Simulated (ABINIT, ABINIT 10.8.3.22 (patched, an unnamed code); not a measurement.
# Quasiparticle gap of KMgF3 (Pm-3m) in ABINIT

Aim: the G0W0 gap of KMgF3 (Pm-3m) on PBE, step by step.

Calculated with ABINIT 10.8.3.22 (patched build); PBE and many-body steps on it, plane waves.

## 1. The starting structure

Symmetry: Pm-3m, No. 221, cubic system. The conventional cell has a = 3.986 Å, b = 3.986 Å, c = 3.986 Å, α = 90.00°, β = 90.00°, γ = 90.00°. Nearest to K lie 12 F at 2.82 Å. Mg has 6 F at 1.99 Å nearest. Nearest to F lie 2 Mg at 1.99 Å and 4 K at 2.82 Å. Farther neighbours and most contacts between anions are not listed.

The cell and positions come from the Crystallography Open Database and are kept as given unless a step says otherwise.

## 2. Ground state

This step: ABINIT 10.8.3.22 (patched build); DFT, PBE, plane waves, norm-conserving pseudopotentials.

The ground-state density comes first.

run.abi

```
acell 3*1.0 Angstrom
rprim 
  3.985900000000 0.000000000000 0.000000000000
  0.000000000000 3.985900000000 0.000000000000
  0.000000000000 0.000000000000 3.985900000000
ntypat 3
znucl 19 12 9
natom 5
typat 1 2 3 3 3
xred 
  0.500000000000 0.500000000000 0.500000000000
  0.000000000000 0.000000000000 0.000000000000
  0.500000000000 0.000000000000 0.000000000000
  0.000000000000 0.500000000000 0.000000000000
  0.000000000000 0.000000000000 0.500000000000
pp_dirpath "pseudos"
pseudos "K.upf, Mg.upf, F.upf"
ecut 38
ngkpt 6 6 6
nshiftk 1
shiftk 0 0 0
kptopt 1
chksymbreak 0
nband 26
occopt 1
tolvrs 1e-10
nstep 60
prtwf 0
optforces 0
optstress 0
indata_prefix "in"
outdata_prefix "out"
tmpdata_prefix "tmp"
```

Command:

```console
$ abinit run.abi > log
```

Numbers of over 12 decimals in the logs are rounded to 6 here.

Log:

```text
.Version 10.8.3.22 of ABINIT. v10.8.2 released Aug 2026.

 Symmetries : space group Pm -3 m (#221); Bravais cP (primitive cubic)
================================================================================
 Values of the parameters that define the memory need of the present run
     intxc =       0    ionmov =       0      iscf =       7    lmnmax =       6
     lnmax =       6     mgfft =      45  mpssoang =       3    mqgrid =    3001
     natom =       5  nloc_mem =       1    nspden =       1   nspinor =       1
    nsppol =       1      nsym =      48    n1xccc =    2501    ntypat =       3
    occopt =       1   xclevel =       2
-    mband =          26        mffmem =           1         mkmem =          20
       mpw =        4801          nfft =       91125          nkpt =          20
================================================================================
  Rough estimation (10% accuracy) of disk space for files :
================================================================================

--------------------------------------------------------------------------------
------------- Echo of variables that govern the present computation ------------
--------------------------------------------------------------------------------
 -outvars: echo values of preprocessed input variables --------
            acell      1.8897261259E+00  1.8897261259E+00  1.8897261259E+00 Bohr

      chksymbreak           0
             ecut      3.80000000E+01 Hartree
-          fftalg         112

              ixc     -101130
              kpt      0.00000000E+00  0.00000000E+00  0.00000000E+00
                       1.66666667E-01  0.00000000E+00  0.00000000E+00
                       3.33333333E-01  0.00000000E+00  0.00000000E+00
                       5.00000000E-01  0.00000000E+00  0.00000000E+00
                       1.66666667E-01  1.66666667E-01  0.00000000E+00
                       3.33333333E-01  1.66666667E-01  0.00000000E+00
                       5.00000000E-01  1.66666667E-01  0.00000000E+00
                       3.33333333E-01  3.33333333E-01  0.00000000E+00
                       5.00000000E-01  3.33333333E-01  0.00000000E+00
   [... 9 further rows ...]
                       5.00000000E-01  5.00000000E-01  3.33333333E-01
                       5.00000000E-01  5.00000000E-01  5.00000000E-01
         kptrlatt        6    0    0      0    6    0      0    0    6
          kptrlen      4.51935562E+01
P           mkmem          20
            natom           5
            nband          26
            ngfft          45      45      45
             nkpt          20
            nstep          60
             nsym          48
           ntypat           3
              occ      2.000000  2.000000  2.000000  2.000000  2.000000  2.000000
                       2.000000  2.000000  2.000000  2.000000  2.000000  2.000000
                       2.000000  2.000000  2.000000  2.000000  2.000000  2.000000
                       2.000000  2.000000  0.000000  0.000000  0.000000  0.000000
                       0.000000  0.000000
        optforces           0
        optstress           0
            prtwf           0
            rprim      3.9859000000E+00  0.0000000000E+00  0.0000000000E+00
[...]
spgroup         221

           tolvrs      1.00000000E-10

             xred      5.0000000000E-01  5.0000000000E-01  5.0000000000E-01
[...]
znucl       19.00000   12.00000    9.00000

================================================================================

 chkinp: Checking input parameters for consistency.

================================================================================
== DATASET  1 ==================================================================
-   mpi_nproc: 1, omp_nthreads: -1 (-1 if OMP is not activated)

--- !DatasetInfo
iteration_state: {dtset: 1, }
dimensions: {natom: 5, nkpt: 20, mband: 26, nsppol: 1, nspinor: 1, nspden: 1, mpw: 4801, }
cutoff_energies: {ecut:  38.0, pawecutdg:  -1.0, }
electrons: {nelect:   4.00000000E+01, charge:   0.00000000E+00, occopt:   1.00000000E+00, tsmear:   1.00000000E-02, }

 Real(R)+Recip(G) space primitive vectors, cartesian coordinates (Bohr,Bohr^-1):
 R(1)=  7.5322594  0.0000000  0.0000000  G(1)=  0.1327623  0.0000000  0.0000000
 R(2)=  0.0000000  7.5322594  0.0000000  G(2)=  0.0000000  0.1327623  0.0000000
 R(3)=  0.0000000  0.0000000  7.5322594  G(3)=  0.0000000  0.0000000  0.1327623
 Unit cell volume ucvol=  4.2734222E+02 bohr^3
 Angles (23,13,12)=  9.00000000E+01  9.00000000E+01  9.00000000E+01 degrees

 getcut: wavevector=  0.0000  0.0000  0.0000  ngfft=  45  45  45
         ecut(hartree)=     38.000   => boxcut(ratio)=   2.10509

--- Pseudopotential description ------------------------------------------------
- K Generated using ONCVPSP code by D. R. Hamann
- 19.00000   9.00000  171031                  znucl, zion, pspdat
12 -101130 2 -1 2222                          pspcod,pspxc,lmax,lloc,mmax
     nproj     2     2     2
  pspatm : epsatm=    8.42413758
         --- l  ekb(1:nproj) -->
[...]
pspatm: atomic psp has been read  and splines computed

- Mg Generated using ONCVPSP code by D. R. Hamann
- 12.00000  10.00000  171031                  znucl, zion, pspdat
12 -101130 1 -1 1510                          pspcod,pspxc,lmax,lloc,mmax
     nproj     2     2     0
  pspatm : epsatm=    9.22893308
         --- l  ekb(1:nproj) -->
[...]
pspatm: atomic psp has been read  and splines computed

- F Generated using ONCVPSP code by D. R. Hamann
-  9.00000   7.00000  171031                  znucl, zion, pspdat
12 -101130 2 -1 832                           pspcod,pspxc,lmax,lloc,mmax
     nproj     2     2     1
  pspatm : epsatm=    4.87625608
         --- l  ekb(1:nproj) -->
[...]
2   -2.441503
 pspatm: atomic psp has been read  and splines computed

   1.29127356E+03                                ecore*ucvol(ha*bohr**3)
--------------------------------------------------------------------------------

_setup2: Arith. and geom. avg. npw (full set) are    4783.282    4783.267

================================================================================

--- !BeginCycle
iteration_state: {dtset: 1, }
solver: {iscf: 7, nstep: 60, nline: 4, wfoptalg: 0, }
tolerances: {tolvrs: 1.00E-10, }

     iter   Etot(hartree)      deltaE(h)  residm     vres2
 ETOT  1  -163.55526943779    -1.636E+02 8.362E-02 5.301E+02
 ETOT  2  -163.63340071615    -7.813E-02 1.782E-02 3.212E+02
 ETOT  3  -163.75806503791    -1.247E-01 4.209E-03 1.653E+01
 ETOT  4  -163.76187722171    -3.812E-03 5.080E-03 1.993E-01
 ETOT  5  -163.76188956426    -1.234E-05 7.122E-04 2.114E-02
 ETOT  6  -163.76189049445    -9.302E-07 3.042E-03 2.963E-03
 ETOT  7  -163.76189067933    -1.849E-07 4.627E-04 1.291E-04
 ETOT  8  -163.76189069890    -1.957E-08 2.363E-04 2.146E-06
 ETOT  9  -163.76189069903    -1.239E-10 2.916E-04 6.085E-08
 ETOT 10  -163.76189069904    -1.239E-11 1.463E-04 1.927E-09
 ETOT 11  -163.76189069905    -8.015E-12 1.719E-04 1.066E-10
 ETOT 12  -163.76189069905    -3.979E-12 8.621E-05 7.549E-13

 At SCF step   12       vres2   =  7.55E-13 < tolvrs=  1.00E-10 =>converged.

--- !ResultsGS
iteration_state: {dtset: 1, }
comment   : Summary of ground state results
lattice_vectors:
- [  7.5322594,   0.0000000,   0.0000000, ]
- [  0.0000000,   7.5322594,   0.0000000, ]
- [  0.0000000,   0.0000000,   7.5322594, ]
lattice_lengths: [   7.53226,    7.53226,    7.53226, ]
lattice_angles: [ 90.000,  90.000,  90.000, ] # degrees, (23, 13, 12)
lattice_volume:   4.2734222E+02
convergence: {deltae: -3.979E-12, res2:  7.549E-13, residm:  8.621E-05, diffor:  0.000E+00, }
etotal    :  -1.63761891E+02
entropy   :   0.00000000E+00
fermie    :   3.03224315E-02
cartesian_stress_tensor: null
pressure_GPa: null
xred      :
- [  5.0000E-01,   5.0000E-01,   5.0000E-01,  K]
- [  0.0000E+00,   0.0000E+00,   0.0000E+00, Mg]
- [  5.0000E-01,   0.0000E+00,   0.0000E+00,  F]
- [  0.0000E+00,   5.0000E-01,   0.0000E+00,  F]
- [  0.0000E+00,   0.0000E+00,   5.0000E-01,  F]
cartesian_forces: null
force_length_stats: {min: null, max: null, mean: null, }

 Integrated electronic density in atomic spheres:
 ------------------------------------------------
 Atom  Sphere_radius  Integrated_density
[...]
================================================================================

 ----iterations are completed or convergence reached----

 Mean square residual over all n,k,spin=   24.116E-08; max=  86.214E-06
 reduced coordinates (array xred) for    5 atoms
       0.500000000000      0.500000000000      0.500000000000
       0.000000000000      0.000000000000      0.000000000000
       0.500000000000      0.000000000000      0.000000000000
       0.000000000000      0.500000000000      0.000000000000
       0.000000000000      0.000000000000      0.500000000000
 rms dE/dt=  0.0000E+00; max dE/dt=  0.0000E+00; dE/dt below (all hartree)
    1       0.000000000000      0.000000000000      0.000000000000
    2       0.000000000000      0.000000000000      0.000000000000
    3       0.000000000000      0.000000000000      0.000000000000
    4       0.000000000000      0.000000000000      0.000000000000
    5       0.000000000000      0.000000000000      0.000000000000

 cartesian coordinates (angstrom) at end:
    1      1.992950     1.992950     1.992950
    2      0.000000     0.000000     0.000000
    3      1.992950     0.000000     0.000000
    4      0.000000     1.992950     0.000000
    5      0.000000     0.000000     1.992950
 length scales=  1.889726125908  1.889726125908  1.889726125908 bohr
              =  1.000000000000  1.000000000000  1.000000000000 angstroms
 prteigrs : about to open file out_EIG
 Fermi (or HOMO) energy (hartree) =   0.03032   Average Vxc (hartree)=  -0.36156
 Eigenvalues (hartree) for nkpt=  20  k points:
 kpt#   1, nband= 26, wtk=  0.00463, kpt=  0.0000  0.0000  0.0000 (reduced coord)
  -2.57305   -1.35221   -1.35221   -1.35221   -0.91146   -0.70617   -0.68220   -0.68220
  -0.30477   -0.30477   -0.30477   -0.05792   -0.05792   -0.05792    0.00754    0.00754
   0.00754    0.01835    0.01835    0.01835    0.30056    0.40210    0.40210    0.48035
   0.48035    0.48035
 prteigrs : prtvol=0 or 1, do not print more k-points.

--- !EnergyTerms
iteration_state     : {dtset: 1, }
comment             : Components of total free energy in Hartree
kinetic             :  9.32337936666614E+01
hartree             :  4.93592468036626E+01
xc                  : -3.11789107569497E+01
Ewald energy        : -1.00018335275160E+02
psp_core            :  3.02163817822198E+00
local_psp           : -1.56444680899318E+02
non_local_psp       : -2.17346424161695E+01
total_energy        : -1.63761890699052E+02
total_energy_eV     : -4.45618806018403E+03
band_energy         : -2.13551125587156E+01

== END DATASET(S) ==============================================================
================================================================================

 -outvars: echo values of variables after computation  --------
           etotal     -1.6376189070E+02
            nband          26
             nkpt          20
          spgroup         221
 [... the other variables as echoed above ...]

 Calculation completed.
```

Wall time 80 s (1 MPI rank of Arm Neoverse V2, shared host); peak memory 0.12 GiB.

Numbers from this step:

```yaml
total_energy: -4456.1881 eV
gap: 7.354 eV
k_of_the_valence_top: 0.5, 0.5, 0.5
k_of_the_conduction_bottom: 0, 0, 0
least_direct_gap: 7.679 eV
```

The gap is indirect, with the least direct gap 0.33 eV higher.

(Continued in part 2 of 3.)

[Paths, hosts, dates, memory and timing lines, banners, echoed tables and standing remarks are left out of the program output.]

[Logs are printed without paths, hosts, clocks, repeated set-up lines and the standing remarks that a program may print on its own settings, such as how far it seeks lower states.]

[Runs of the session that timed out or met a known fault of the program may be left out.]

[Hosts, paths, dates, database ids (printed as entryN), source tags and the programs' standing remarks are cut or masked in the printed files.]

[G0W0 gaps are taken among the corrected bands and points alone; a level outside them can change the order at an edge.]

[Where the unnamed code stands beside ABINIT at settings called matched, ABINIT's density can come from a denser mesh and the files from another edition; pairs whose starting gaps differed by over 0.03 eV were left out, so agreement reads better than it is.]
